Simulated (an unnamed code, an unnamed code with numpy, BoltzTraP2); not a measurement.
## ZnS: Seebeck coefficient, 300 K against p-type doping, fitted and tested on a withheld row

The database entry behind the starting cell differs from later determinations by our own check (about 0.1 % short), so it need not match the best structure at ambient conditions.

System: ZnS, 1 Zn and 1 S in the cell, space group F-43m. Cell as run: a = 3.821, b = 3.821, c = 3.821 Å, angles 60.0, 60.0, 60.0°, 2 atoms. From the study “Band extrema and thermoelectric coefficients of ZnS”.

Method: DFT PBEsol, scalar-relativistic, plane waves, PAW (unnamed code). Settings shared by all rows: cutoff 420 eV, Gaussian occupations. Semilocal functionals usually give gaps that are too small, and light masses that are too light along with them. The cell is held at the given size, where this functional leaves a pressure of -2.0 GPa; gaps, masses and elastic constants belong to that cell. Without spin–orbit coupling the valence top is threefold; the coupling would split off one band and change the heavy-hole masses.

Boltzmann transport in rigid bands with a constant relaxation time, without phonon drag. Mean of the diagonal.

Computed values, one withheld:

| p-type doping (cm⁻³) | Seebeck coefficient, 300 K (μV/K) |
| --- | --- |
| 1.000e17 | ? |
| 1.000e18 | 601.6 |
| 3.000e18 | 507.0 |
| 1.000e19 | 403.8 |
| 3.000e19 | 310.4 |
| 1.000e20 | 210.8 |
| 3.000e20 | 128.3 |
| 1.000e21 | 64.4 |

Fit the rows given and predict the Seebeck coefficient, 300 K at p-type doping = 1.000e17 cm⁻³.

**Law.** For a non-degenerate semiconductor the Seebeck coefficient moves by (k/e) ln 10 = 198 μV/K for each decade of carriers, a straight line in log10 n. Only rows with |S| over 200 μV/K (a picked bound, near the onset of degeneracy) and past any maximum of |S| are used. In symbols, S = c0 + c1 log10 n, with Seebeck coefficient, 300 K in μV/K.

**Fit.** Least squares on 5 rows: the means are 18.9908 for log10 n and 406.72 for the value; the sums about the means are Sxx = 2.50063 and Sxy = -489.191. So c1 = Sxy/Sxx = -195.627 and c0 = 406.72 − c1 × 18.9908 = 4121.83.

| p-type doping (cm⁻³) | log10 n | computed | fit | computed − fit |
| --- | --- | --- | --- | --- |
| 1.000e18 | 18 | 601.6 | 600.54 | 1.06 |
| 3.000e18 | 18.477 | 507.0 | 507.23 | -0.23 |
| 1.000e19 | 19 | 403.8 | 404.92 | -1.12 |
| 3.000e19 | 19.477 | 310.4 | 311.60 | -1.20 |
| 1.000e20 | 20 | 210.8 | 209.29 | 1.51 |

The slope is -196 μV/K a decade, 99 % of the non-degenerate 198.

**Prediction.** At p-type doping = 1.000e17 cm⁻³, log10 n = 17, so the law predicts 796.17 μV/K. The computed value is 799.9 μV/K, 3.73 above the prediction (0.5 % of it). The row lies beyond the fitted rows, so this is an extrapolation. The miss is 3.4 times the rms residual of the fit, 1.11.

Measured cost of this study's runs, whether or not they are used above (unnamed code, PBEsol, ZnS, 2 atoms, cutoff 420 eV), all on 4 threads of Intel Xeon Platinum 8375C at 2.90GHz (Ice Lake), shared host:

| run | k-mesh | dense mesh | runs | wall time |
| --- | --- | --- | --- | --- |
| SCF | 6×6×6 | – | 1 | 0.48 s |
| SCF | 10×10×10 | – | 2 | 0.93 to 1.6 s each |
| SCF, dense-mesh levels and bands, from a saved state | 10×10×10 | 22×22×22 | 1 | 3.2 s |
| SCF and states at listed k-points, from a saved state | 10×10×10 | – | 1 | 1.6 s |

[Hosts, paths, dates, database ids (printed as entryN), source tags and the programs' standing remarks are cut or masked in the printed files.]
